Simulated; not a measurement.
**RbNO3 (R32): phonons and vibrational spectra**

Task: relax RbNO3 (R32), then find its harmonic phonons.

Main program and level: unnamed code; DFT PBEsol, scalar-relativistic, plane waves, norm-conserving pseudopotentials.

Report form: the programs' logs are mostly left out.

## (1) Set-up

The structure is trigonal, space group R32 (No. 155). The conventional cell has a = 6.160 Å, b = 6.160 Å, c = 9.259 Å, α = 90.00°, β = 90.00°, γ = 120.00°. Nearest to Rb lie 6 O at 2.97 Å. N has 3 O at 1.27 Å nearest. Nearest to O lie 1 N at 1.27 Å and 2 Rb at 2.97 Å. Farther neighbours and most contacts between anions are not listed.

## (2) Coarse relaxation

The start is far from rest, so a relaxation with loose tolerances brings it close first.

input.yaml reads:

```yaml
crystal:
  lattice:
    - [3.0800599546, 1.7782734439, 3.0863364188]
    - [-3.0800599546, 1.7782734439, 3.0863364188]
    - [0.0, -3.5565468878, 3.0863364188]
  atoms:
    - { symbol: Rb, position: [0.5, 0.5, 0.5] }
    - { symbol: "N", position: [0.0, 0.0, 0.0] }
    - { symbol: O, position: [0.0, 0.793427, 0.206573] }
    - { symbol: O, position: [0.206573, 0.0, 0.793427] }
    - { symbol: O, position: [0.793427, 0.206573, 0.0] }
kpoints:
  mp_grid: { grid: [6, 6, 6] }
hamiltonian:
  xc: pbesol
  pseudopotentials: { kind: nc }
scf:
  occupations: { method: gaussian, width: 0.1 }
output:
  forces: true
  stress: true
  eigenvalues: true
relax:
  adjacent_minimum: "off"
  f_tol: 0.05
  max_steps: 80
  cell: { stress_tol: 0.5 }
```

Started as:

```
dft run input.yaml --threads 4 --pin off --max-ram 7168MiB --backend cpu --events-out ev --progress --plain --runs-dir out
```

Run time: 88 s. Hardware: 4 threads of Arm Neoverse N1, shared host; peak memory 0.7 GiB.

The steps of the relaxation:

| step | energy less that of the first step (eV) | largest force component (eV/Å) | pressure (GPa) | volume (Å³) |
| --- | --- | --- | --- | --- |
| 1 | 0.0000 | 0.8365 | -2.64 | 101.43 |
| 2 | -0.0536 | 0.3147 | -0.78 | 96.31 |
| 3 | -0.0681 | 0.1754 | 0.70 | 94.73 |
| 4 | -0.0741 | 0.1993 | 0.61 | 95.87 |
| 5 | -0.0787 | 0.0029 | -0.01 | 97.64 |
| 6* | -0.0837 | 0.0031 | 0.09 | 97.64 |

Relaxation steps marked * repeat the geometry before them on a plane-wave basis chosen anew for their cell, so energy and pressure can jump there.

The run keeps the 6 symmetry operations that it works with, so distortions that break them were not tested.

| conventional cell, symmetrised | before | after | change |
| --- | --- | --- | --- |
| a (Å) | 6.160 | 5.770 | -6.3 % |
| b (Å) | 6.160 | 5.770 | -6.3 % |
| c (Å) | 9.259 | 10.159 | +9.7 % |
| volume (Å³/atom) | 20.29 | 19.53 | -3.7 % |

The atoms that moved most (Å, as changes of fractional coordinates times the final cell):

| atom | dx | dy | dz | length |
| --- | --- | --- | --- | --- |
| O3 | 0.033 | -0.057 | 0.000 | 0.066 |
| O5 | -0.066 | 0.000 | 0.000 | 0.066 |
| O4 | 0.033 | 0.057 | 0.000 | 0.066 |

Final coordinates:

```cif
data_structure
_symmetry_space_group_name_H-M 'P 1'
_symmetry_Int_Tables_number 1
_cell_length_a 4.7503
_cell_length_b 4.7503
_cell_length_c 4.7503
_cell_angle_alpha 74.793
_cell_angle_beta 74.793
_cell_angle_gamma 74.793
_cell_volume 97.64
loop_
_atom_site_label
_atom_site_type_symbol
_atom_site_fract_x
_atom_site_fract_y
_atom_site_fract_z
_atom_site_occupancy
Rb1 Rb 0.50000 0.50000 0.50000 1
N2 N 0.00000 0.00000 0.00000 1
O3 O 0.00000 0.78204 0.21796 1
O4 O 0.21796 0.00000 0.78204 1
O5 O 0.78204 0.21796 0.00000 1
```

This step gave:

```yaml
pressure: 0.09499 GPa
gap_on_the_k_mesh: 3.050 eV
volume_per_atom: 19.53 Å³
direct_gap_on_mesh: 3.248 eV
```

In this step the volume went from 20.29 to 19.53 Å³/atom.

## (3) Relaxation

Harmonic phonons are second derivatives at a point where the forces vanish, and they are wanted at zero stress, so atoms and cell are relaxed first.

input.yaml, the sections that differ from step 2:

```yaml
crystal:
  lattice:
    - [2.8849901484, 1.6656498388, 3.386391641]
    - [-2.8849901484, 1.6656498388, 3.386391641]
    - [0.0, -3.3312996776, 3.386391641]
  atoms:
    - { symbol: Rb, position: [0.5, 0.5, 0.5] }
    - { symbol: "N", position: [0.0, 0.0, 0.0] }
    - { symbol: O, position: [0.0, 0.7820362625, 0.2179637375] }
    - { symbol: O, position: [0.2179637375, 0.0, 0.7820362625] }
    - { symbol: O, position: [0.7820362625, 0.2179637375, 0.0] }
scf:
  occupations: { method: gaussian, width: 0.02 }
relax:
  adjacent_minimum: "off"
  f_tol: 0.005
  max_steps: 80
  cell: { stress_tol: 0.05 }
# kpoints, hamiltonian, output: as in step 2
```

It took 97 s on 4 threads; peak memory 0.69 GiB.

Relaxation path:

| step | energy less that of the first step (eV) | largest force component (eV/Å) | pressure (GPa) | volume (Å³) |
| --- | --- | --- | --- | --- |
| 1 | 0.0000 | 0.0032 | 0.10 | 97.64 |
| 2 | -0.0004 | 0.0079 | 0.03 | 98.16 |
| 3 | -0.0009 | 0.0020 | -0.04 | 98.70 |
| 4 | -0.0006 | 0.1436 | 0.30 | 98.39 |
| 5 | -0.0010 | 0.0006 | -0.01 | 98.54 |
| 6 | -0.0010 | 0.0005 | 0.00 | 98.56 |
| 7* | -0.0013 | 0.0005 | 0.01 | 98.56 |

Relaxation steps marked * repeat the geometry before them on a plane-wave basis chosen anew for their cell, so energy and pressure can jump there. Relaxation step 4 was tried and not accepted.

The run keeps the 6 symmetry operations that it works with, so distortions that break them were not tested.

| conventional cell, symmetrised | before | after | change |
| --- | --- | --- | --- |
| a (Å) | 5.770 | 5.738 | -0.6 % |
| b (Å) | 5.770 | 5.738 | -0.6 % |
| c (Å) | 10.159 | 10.370 | +2.1 % |
| volume (Å³/atom) | 19.53 | 19.71 | +0.9 % |

Final coordinates:

```xyz
5
Lattice="2.8689 1.6563 3.4567 -2.8689 1.6563 3.4567 0.0000 -3.3127 3.4567" Properties=species:S:1:pos:R:3 pbc="T T T"
Rb    0.0000    0.0000    5.1851
N     0.0000    0.0000    0.0000
O    -2.2399    0.5670    3.4567
O     0.6289   -2.2233    3.4567
O     1.6110    1.6563    3.4567
```

Numbers from this step:

| Quantity | Value |
| --- | --- |
| pressure | 0.007245 GPa |
| gap on the k-mesh | 3.052 eV |
| volume per atom | 19.71 Å³ |
| direct gap on mesh | 3.254 eV |

In this step the volume went from 19.53 to 19.71 Å³/atom.

## (4) Relaxing to small forces for the phonons

Phonons need a cell at rest on their own settings, so the relaxation is repeated with tight tolerances on forces and stress on the k mesh and occupations of the first response run.

input.yaml, the sections that differ from step 3:

```yaml
crystal:
  lattice:
    - [2.8688789898, 1.656348057, 3.4567448257]
    - [-2.8688789898, 1.656348057, 3.4567448257]
    - [0.0, -3.3126961141, 3.4567448257]
  atoms:
    - { symbol: Rb, position: [0.5, 0.5, 0.5] }
    - { symbol: "N", position: [0.0, 0.0, 0.0] }
    - { symbol: O, position: [0.0, 0.7807708573, 0.2192291427] }
    - { symbol: O, position: [0.2192291427, 0.0, 0.7807708573] }
    - { symbol: O, position: [0.7807708573, 0.2192291427, 0.0] }
scf:
  occupations: { method: fixed }
relax:
  adjacent_minimum: "off"
  f_tol: 0.001
  max_steps: 60
  cell: { stress_tol: 0.01 }
# kpoints, hamiltonian, output: as in step 3
```

The job ended after 72 s (4 threads; peak memory 0.69 GiB).

Relaxation path:

| step | energy less that of the first step (eV) | largest force component (eV/Å) | pressure (GPa) | volume (Å³) |
| --- | --- | --- | --- | --- |
| 1 | 0.0000 | 0.0005 | 0.01 | 98.56 |
| 2 | 0.0000 | 0.0005 | 0.00 | 98.61 |
| 3 | 0.0000 | 0.0008 | 0.00 | 98.67 |
| 4 | 0.0000 | 0.0002 | 0.00 | 98.67 |
| 5* | 0.0000 | 0.0002 | 0.00 | 98.67 |

Relaxation steps marked * repeat the geometry before them on a plane-wave basis chosen anew for their cell, so energy and pressure can jump there.

The run keeps the 6 symmetry operations that it works with, so distortions that break them were not tested.

| conventional cell, symmetrised | before | after | change |
| --- | --- | --- | --- |
| a (Å) | 5.738 | 5.733 | -0.1 % |
| b (Å) | 5.738 | 5.733 | -0.1 % |
| c (Å) | 10.370 | 10.397 | +0.3 % |
| volume (Å³/atom) | 19.71 | 19.73 | +0.1 % |

Final coordinates:

```xyz
5
Lattice="2.8667 1.6551 3.4658 -2.8667 1.6551 3.4658 0.0000 -3.3102 3.4658" Properties=species:S:1:pos:R:3 pbc="T T T"
Rb    0.0000    0.0000    5.1987
N     0.0000    0.0000    0.0000
O    -2.2378    0.5657    3.4658
O     0.6289   -2.2209    3.4658
O     1.6088    1.6551    3.4658
```

Numbers from this step:

```
pressure           : -8.44e-4 GPa
gap on the k-mesh  : 3.053 eV
volume per atom    : 19.73 Å³
direct gap on mesh : 3.255 eV
```

The largest force component left is 0.16 meV/Å and the pressure is -0.001 GPa, within the tolerances set. The cell now holds 19.73 Å³/atom.

## (5) Modes at Γ

The zone centre is the only wavevector solved here; it holds the modes that light can see, as far as symmetry allows. The response to a homogeneous field gives the Born charges and the dielectric tensor, and its change with displacement the Raman tensors.

input.yaml reads:

```yaml
crystal:
  lattice:
    - [2.8667356142, 1.6551105786, 3.4657969903]
    - [-2.8667356142, 1.6551105786, 3.4657969903]
    - [0.0, -3.3102211572, 3.4657969902]
  atoms:
    - { symbol: Rb, position: [0.5, 0.5, 0.5] }
    - { symbol: "N", position: [0.0, 0.0, 0.0] }
    - { symbol: O, position: [0.0, 0.7806047303, 0.2193952697] }
    - { symbol: O, position: [0.2193952697, 0.0, 0.7806047303] }
    - { symbol: O, position: [0.7806047303, 0.2193952697, 0.0] }
kpoints:
  mp_grid: { grid: [6, 6, 6] }
hamiltonian:
  xc: pbesol
  pseudopotentials: { kind: nc }
scf:
  occupations: { method: fixed }
output:
  eigenvalues: true
phonons:
  method: dfpt
  dielectric: true
  rigid_motions: translations
  raman: true
```

Wall time 18 min (4 threads); peak memory 3.8 GiB.

Numbers from this step:

- sum-rule residual before enforcement: 1.25e-4 eV/Å²
- miss of the charge sum rule: 6.42e-6 e
- point group: 32
- highest optical mode at the zone centre (no LO-TO term): 1351 cm⁻¹
- lowest optical zone-centre mode: -49.07 cm⁻¹
- mean high-frequency dielectric constant: 2.058
- largest Born charge (third of the trace): 1.906 e
- top of the zone-centre spectrum with the field: 1429 cm⁻¹

Without the LO-TO term. Patterns of degenerate modes are one choice out of their space. The modes at Γ (shares of kinetic energy by element, %) (negative means imaginary):

| mode | frequency (cm⁻¹) | symmetry | Rb % | N % | O % |
| --- | --- | --- | --- | --- | --- |
| 1 | -49.1 | A2 | 13 | 4 | 83 |
| 2 | 0.0 | acoustic | 58 | 9 | 33 |
| 3 | 0.0 | acoustic | 58 | 9 | 33 |
| 4 | 0.0 | acoustic | 58 | 10 | 33 |
| 5 | 73.6 | E | 26 | 7 | 67 |
| 6 | 73.6 | E | 26 | 7 | 67 |
| 7 | 135.7 | A2 | 29 | 9 | 62 |
| 8 | 143.8 | E | 16 | 5 | 79 |
| 9 | 143.8 | E | 16 | 5 | 79 |
| 10 | 703.4 | E | 0 | 7 | 93 |
| 11 | 703.4 | E | 0 | 7 | 93 |
| 12 | 817.2 | A2 | 0 | 77 | 23 |
| 13 | 1069.0 | A1 | 0 | 0 | 100 |
| 14 | 1350.6 | E | 0 | 71 | 29 |
| 15 | 1350.6 | E | 0 | 71 | 29 |

Displacements in mode 1 (-49.1 cm⁻¹), the largest set to 1:
```
Rb1  0.00  0.00 -0.33
N2   0.00  0.00  0.44
O3  -0.87 -0.50  0.46
O4   0.87 -0.50  0.46
O5   0.00  1.00  0.46
```

Displacements in mode 5 (73.6 cm⁻¹), the largest set to 1:
```
Rb1 -0.40  0.17  0.00
N2   0.53 -0.22  0.00
O3   0.56 -0.22 -0.61
O4   0.57 -0.24  1.00
O5   0.55 -0.24 -0.39
```

Optical modes at the zone centre, without and with the macroscopic field of the longitudinal modes; each column is sorted by frequency, so a row need not hold one and the same mode. Modes with and without the field, by row:

| rank among optical modes | no field (cm⁻¹) | q along (1, 0, 0) (cm⁻¹) | q along (0, 0, 1) (cm⁻¹) |
| --- | --- | --- | --- |
| 1 | -49.1 | -49.1 | -29.7 |
| 2 | 73.6 | 73.6 | 73.6 |
| 3 | 73.6 | 97.2 | 73.6 |
| 4 | 135.7 | 135.7 | 143.8 |
| 5 | 143.8 | 143.8 | 143.8 |
| 6 | 143.8 | 162.4 | 169.1 |
| 7 | 703.4 | 703.4 | 703.4 |
| 8 | 703.4 | 703.4 | 703.4 |
| 9 | 817.2 | 817.2 | 819.2 |
| 10 | 1069 | 1069 | 1069 |
| 11 | 1351 | 1351 | 1351 |
| 12 | 1351 | 1429 | 1351 |

Born charge (rows field, columns displacement) (e), principal values of the symmetric part by kind of site:

| atom | atoms with these values | low | middle | high | mean |
| --- | --- | --- | --- | --- | --- |
| Rb1 | 1 | 1.20 | 1.26 | 1.26 | 1.24 |
| N2 | 1 | 0.07 | 2.82 | 2.82 | 1.91 |
| O3 | 3 | -2.01 | -0.72 | -0.41 | -1.05 |

In full for Rb1:

```
1.26 0.00 0.00
0.00 1.26 0.00
0.00 0.00 1.20
```

High-frequency dielectric tensor:

```
2.22 0.00 0.00
0.00 2.22 0.00
0.00 0.00 1.74
```

Transverse modes; imaginary modes are left out. Infrared lines, with heights relative to the strongest:

| position (cm⁻¹) | label | relative intensity |
| --- | --- | --- |
| 74 | E | 2.9 |
| 136 | A2 | 1.7 |
| 144 | E | 2.2 |
| 703 | E | 0.0 |
| 817 | A2 | 0.6 |
| 1069 | A1 | 0.0 |
| 1351 | E | 100 |

Activity x (w_L - w)^4 (n + 1)/w, 532 nm, 300 K; imaginary modes are left out; modes without the macroscopic field alone. Raman lines, with heights relative to the strongest:

| position (cm⁻¹) | label | relative intensity |
| --- | --- | --- |
| 74 | E | 100 |
| 136 | A2 | 0.0 |
| 144 | E | 61 |
| 703 | E | 3.8 |
| 817 | A2 | 0.0 |
| 1069 | A1 | 27 |
| 1351 | E | 7.4 |

Static second-order susceptibility (pm/V), twice the coefficient d of second-harmonic generation. Second order susceptibility, by row:

| field along | xx | yy | zz | yz | xz | xy |
| --- | --- | --- | --- | --- | --- | --- |
| x | -2.68 | 2.68 | 0 | 0 | 0 | 0 |
| y | 0 | 0 | 0 | 0 | 0 | 2.68 |
| z | 0 | 0 | 0 | 0 | 0 | 0 |

Before it was imposed, the acoustic sum rule was missed by 1.3e-4 eV/Å² and the charge sum rule by 6.4e-6 e. Small misses are needed for a sound result but don't prove that mesh and cutoff are converged. The lowest optical mode is imaginary, 49.1i cm⁻¹, so the energy falls along it.

## (6) Another isotope, element N, natural mass 14.007 amu

An isotope changes the mass and not the force constants, so no new electronic calculation is needed; the shifts show which modes move this element.

The same force constants with the mass of N changed from 14.007 to 15.000 u (phonopy, no LO-TO term). Both lists are sorted by frequency; levels can cross, so a row need not hold one and the same mode. Modes under 3 cm⁻¹ are left out. Isotope shifts, by row:

| q | rank | natural mass (cm⁻¹) | changed mass (cm⁻¹) |
| --- | --- | --- | --- |
| 0 0 0 | 1 | -49.07 | -49.01 |
| 0 0 0 | 5 | 73.57 | 73.38 |
| 0 0 0 | 6 | 73.57 | 73.38 |
| 0 0 0 | 7 | 135.7 | 135.2 |
| 0 0 0 | 8 | 143.8 | 143.5 |
| 0 0 0 | 9 | 143.8 | 143.5 |
| 0 0 0 | 10 | 703.4 | 701.5 |
| 0 0 0 | 11 | 703.4 | 701.5 |
| 0 0 0 | 12 | 817.2 | 796.1 |
| 0 0 0 | 13 | 1069 | 1069 |
| 0 0 0 | 14 | 1351 | 1319 |
| 0 0 0 | 15 | 1351 | 1319 |

A mode of this element alone would shift by -3.37 %. The highest zone-centre frequency without the field goes from 1350.6 to 1318.7 cm⁻¹ (-2.4 %).

## (7) Isotope substitution, element O, natural mass 15.999 amu

The same for O, from 16.00 to 18.00 u.

The same force constants with the mass of O changed from 15.999 to 17.999 u (phonopy, no LO-TO term). Both lists are sorted by frequency; levels can cross, so a row need not hold one and the same mode. Modes under 3 cm⁻¹ are left out. Isotope shifts, by row:

| q | rank | natural mass (cm⁻¹) | changed mass (cm⁻¹) |
| --- | --- | --- | --- |
| 0 0 0 | 1 | -49.07 | -46.73 |
| 0 0 0 | 5 | 73.57 | 70.71 |
| 0 0 0 | 6 | 73.57 | 70.71 |
| 0 0 0 | 7 | 135.7 | 130.9 |
| 0 0 0 | 8 | 143.8 | 137.3 |
| 0 0 0 | 9 | 143.8 | 137.3 |
| 0 0 0 | 10 | 703.4 | 665.9 |
| 0 0 0 | 11 | 703.4 | 665.9 |
| 0 0 0 | 12 | 817.2 | 806.9 |
| 0 0 0 | 13 | 1069 | 1008 |
| 0 0 0 | 14 | 1351 | 1329 |
| 0 0 0 | 15 | 1351 | 1329 |

A mode of this element alone would shift by -5.72 %. The highest zone-centre frequency without the field goes from 1350.6 to 1328.6 cm⁻¹ (-1.6 %).

## (8) Results

```json
{"space group after relaxation (within 0.01 Å)": "R32", "volume per atom": "19.7 Å³", "gap on the k-mesh": "3.05 eV", "highest optical mode at the zone centre (no LO-TO term)": "1351 cm⁻¹", "top of the zone-centre spectrum with the field": "1429 cm⁻¹", "lowest optical zone-centre mode": "-49.1 cm⁻¹", "mean high-frequency dielectric constant": "2.06", "largest Born charge (third of the trace)": "1.91 e", "imaginary modes at Γ (the only wavevector solved)": "yes"}
```

What this shows: A zone-centre mode is imaginary (49.1i cm⁻¹), so this structure is not a minimum of the energy. Without the field, the optical modes at Γ span -49 to 1351 cm⁻¹ (negative means imaginary). No dispersion was computed. The highest mode in this list at Γ, 1350.6 cm⁻¹, is mostly motion of N (71 % of the kinetic energy). With the macroscopic field of the longitudinal modes the top of the zone-centre spectrum lies at 1429 cm⁻¹, against 1351 cm⁻¹ without it. Among the real modes, the strongest infrared line is at 1351 cm⁻¹. Averaged over orientations, the strongest Raman line at 532 nm and 300 K is at 74 cm⁻¹, among the modes without the field; their longitudinal partners can be Raman active too. These are harmonic frequencies at zero temperature: anharmonic shifts, linewidths and thermal expansion are left out.

[Logs are printed without paths, hosts, clocks, repeated set-up lines and the standing remarks that a program may print on its own settings, such as how far it seeks lower states.]

[Hosts, paths, dates, database ids (printed as entryN), source tags and the programs' standing remarks are cut or masked in the printed files.]
